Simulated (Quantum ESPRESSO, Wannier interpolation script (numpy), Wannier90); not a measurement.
# Berry curvature and Hall response of NiPt, part 4 of 4

How large a transverse current does the Berry curvature of NiPt drive, and how does it follow the filling?

Quantum ESPRESSO and Wannier90; PBE, plane waves, spinors with spin–orbit coupling; Wannier interpolation.

So far. Step 9 (Interpolation on dense meshes): On the meshes from coarse to fine the spin Hall component z:xy at 300 K reads 1611, 1640 and 1634 (hbar/e) S/cm. The last step changes it by under 1 %, so at the Fermi energy the sum has settled for this model.

## (10) Spin Hall conductivity by postw90

Level of this step: PBE plane-wave DFT on spinors with spin-orbit coupling, PseudoDojo norm-conserving fully relativistic potentials; Wannier interpolation, rigid bands, intrinsic parts; majority spin along the axis (Wannier90).

postw90 gives one component by its own formula, as a check of size and sign.

Contents of w.win:

```
(the same file with)
berry = true
berry_task = shc
shc_method = qiao
berry_kmesh = 20 20 16
shc_alpha = 2
shc_beta = 3
shc_gamma = 1
kubo_adpt_smr = false
kubo_smr_fixed_en_width = 0.1
fermi_energy_min = 20.1995
fermi_energy_max = 22.1995
fermi_energy_step = 0.1
```

Run with:

```bash
> OMP_NUM_THREADS=1 mpirun -n 4 postw90.x w > shc.out
```

The program printed:

```text
[excerpt: banners, tables of k-points and intermediate centres left out]
                                    SYSTEM
                                    ------
                              Lattice Vectors (Ang)
                    a_1     2.709940   0.000000   0.000000
                    a_2     0.000000   2.709940   0.000000
                    a_3     0.000000   0.000000   3.578320
                   Unit Cell Volume:      26.27837  (Ang^3)
                        Reciprocal-Space Vectors (Ang^-1)
                    b_1     2.318570   0.000000   0.000000
                    b_2     0.000000   2.318570   0.000000
                    b_3     0.000000   0.000000   1.755904
 *----------------------------------------------------------------------------*
 |   Site       Fractional Coordinate          Cartesian Coordinate (Ang)     |
 +----------------------------------------------------------------------------+
 | ni   1   0.50000   0.50000   0.50000   |    1.35497   1.35497   1.78916    |
 | pt   1   0.00000   0.00000   0.00000   |    0.00000   0.00000   0.00000    |
 *----------------------------------------------------------------------------*
 *-------------------------------- POSTW90 -----------------------------------*
 |  Number of Wannier Functions               :                36             |
 |  Number of electrons per state             :                 1             |
 |  Scissor shift applied to conduction bands :             0.000             |
 |  Number of valence bands                   :       not defined             |
 |  Fermi energy     :      21 steps from   20.200 to   22.200 eV             |
 |  Output verbosity (1=low, 5=high)          :                 1             |
 |  Timing Level (1=low, 5=high)              :                 1             |
[... cut ...]
 +----------------------------------------------------------------------------+
 | Completeness relation is fully satisfied [Eq. (B1), PRB 56, 12847 (1997)]  |
 +----------------------------------------------------------------------------+
 |                  b_k Vectors (Ang^-1) and Weights (Ang^2)                  |
 |                  ----------------------------------------                  |
 |            No.         b_k(x)      b_k(y)      b_k(z)        w_b           |
 |            ---        --------------------------------     --------        |
 +----------------------------------------------------------------------------+
 |                           b_k Directions (Ang^-1)                          |
 |                           -----------------------                          |
 |            No.           x           y           z                         |
 |            ---        --------------------------------                     |
 +----------------------------------------------------------------------------+
 Reading restart information from file w.chk :
 written on   at 22:16:06 ... done
 Reading overlaps from w.mmn in get_AA_R
 Reading spin matrices from w.spn in get_SS_R : Created
 Reading spin matrices from w.spn in get_SHC_R : Created
 Reading overlaps from w.mmn in get_SHC_R
 Properties calculated in module  b e r r y
   * Spin Hall Conductivity
     Qiao's SHC (Phys.Rev.B 98.214402)
     Fermi energy scan
 Calculation started
   k-points       wall      diff
 Interpolation grid: 20 20 16
 Using fixed smearing
       fixed smearing width    0.100 eV
 Output data files related to Spin Hall conductivity:
   * w-shc-fermiscan.dat
 All done: postw90 exiting
```

Hardware: 4 MPI ranks of Intel Xeon 6975P-C (Granite Rapids), shared host.

The component asked for, x:yz, has its spin off the axis of the moments.

T = 0 K, mesh [20, 20, 16]. Spin Hall conductivity, x:yz against shift of the Fermi energy, zero at the Fermi energy typed for the model:

| shift of the Fermi energy (eV) | spin Hall conductivity, x:yz ((hbar/e) S/cm) |
| --- | --- |
| -1.000 | 496 |
| -0.900 | 510 |
| -0.800 | 696 |
| -0.700 | 1239 |
| -0.600 | 886 |
| -0.500 | 681 |
| -0.400 | 1103 |
| -0.300 | 1267 |
| -0.200 | 1364 |
| -0.100 | 1489 |
| 0.000 | 1764 |
| 0.100 | 1887 |
| 0.200 | 1738 |
| 0.300 | 1801 |
| 0.400 | 1465 |
| 0.500 | 1131 |
| 0.600 | 957 |
| 0.700 | 545 |
| 0.800 | 345 |
| 0.900 | 18.8 |
| 1.000 | 232 |

The scan is centred on the Fermi energy typed for the model. At zero temperature and on this coarse mesh it is a rough check: at zero shift it gives 1764, and the dense sum at 300 K gave 2234 for this component. The two also damp close pairs of states differently (0.1 and 0.02 eV), which matters where spin–orbit splittings are that small.

## (11) A check by hand

The volume an atom is 13.14 Å³, and its cube root, d = 2.36 Å, serves as a length scale. One conductance quantum over that length gives (e²/h)/d = 3.874×10⁻⁵ S / 2.36×10⁻⁸ cm = 1642 S/cm. The computed 1276 S/cm is 0.78 of that. For a sample with a resistivity of 50 μΩ cm (σ = 2×10⁴ S/cm, a value assumed for the example) the Hall angle would be 1276/20000 = 6.4 %.

## (12) Results

| Quantity | Value |
| --- | --- |
| state | ferromagnetic |
| anomalous Hall conductivity at 300 K (yz, zx, xy) | 0, 0, 1276 S/cm |
| anomalous Nernst conductivity at 300 K | 0, 0, -1.8 A/(m K), in doubt |
| spin Hall conductivity z:xy (spin:current,field) at 300 K | 1634 (hbar/e) S/cm |
| Wannier functions | 36, miss along the path 18 meV r.m.s. near the Fermi energy |

**Reading.** At 300 K the intrinsic Hall conductivity along the spin axis is 1276 S/cm. The spin Hall conductivity z:xy is 1634 (hbar/e) S/cm, of the size found in the strongest spin Hall conductors. Within ±1.0 eV this spin Hall component is largest in size, about 1707, with the Fermi energy shifted by -0.35 eV; away from zero shift the mesh wasn't checked. In doubt: the Nernst value (not checked against a second model). A shift of the Fermi energy by ±0.1 eV moves the largest component between 808 and 1495 S/cm, so doping, disorder or another functional can change it much. The curvature is concentrated in small spots (up to 629 Å² on the map), which is why the sums need dense meshes. The search found 13 touching points with a Chern number within 0.2 eV of the Fermi energy; their charges sum to +4, so the list is not whole. In the results only the spin Hall component with the spin along the moments is given; where spin–orbit splittings are small, it also hangs on the damping of close pairs (0.02 eV here). Only the intrinsic part is computed; wherever there are carriers, scattering adds side-jump and skew parts of either sign. The typed magnetic state was kept; it was not shown to be the lowest, and a real sample may order otherwise. The cell comes from a database of computed structures and need not be a phase that has been made.

[Logs and program files are shortened in this print: banners, set-up blocks, solver, clock and traceback lines can be left out without a mark of their own.]

[Logs are printed without paths, hosts, clocks, repeated set-up lines and the standing remarks that a program may print on its own settings, such as how far it seeks lower states.]

[Hosts, paths, dates, database ids (printed as entryN), source tags and the programs' standing remarks are cut or masked in the printed files.]

[Where a cell is said to come from a database of computed structures, the database is the Materials Project.]

[Lattice constants of own cells that a recipe calls measured were typed without a cited source.]

[This study's Quantum ESPRESSO runs used version 7.5.]
